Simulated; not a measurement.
Computed results, one entry a study.

```
! title: KF (Pm-3m): the cell at rest
! method: DFT PBEsol, scalar-relativistic, plane waves, PAW
! program: unnamed code
! settings of one run: cutoff 420 eV, 8×8×8 k-mesh, fixed occupations
! cost: 3 runs, 8.6 s in all on 4 threads of Arm Neoverse V2, shared host (the runs of this entry)
! space group after relaxation (within 0.01 Å): Pm-3m
! lattice constant a: 3.176 Å
! lattice constant b: 3.176 Å
! lattice constant c: 3.176 Å
! volume per atom: 16.0 Å³
! gap on the k-mesh: 6.66 eV
CELL_PARAMETERS angstrom
3.17617 0.00000 0.00000
0.00000 3.17617 0.00000
0.00000 0.00000 3.17617
ATOMIC_POSITIONS crystal
K 0.00000 0.00000 0.00000
F 0.50000 0.50000 0.50000
```

[Logs are printed without paths, hosts, clocks, repeated set-up lines and the standing remarks that a program may print on its own settings, such as how far it seeks lower states.]

[Hosts, paths, dates, database ids (printed as entryN), source tags and the programs' standing remarks are cut or masked in the printed files.]
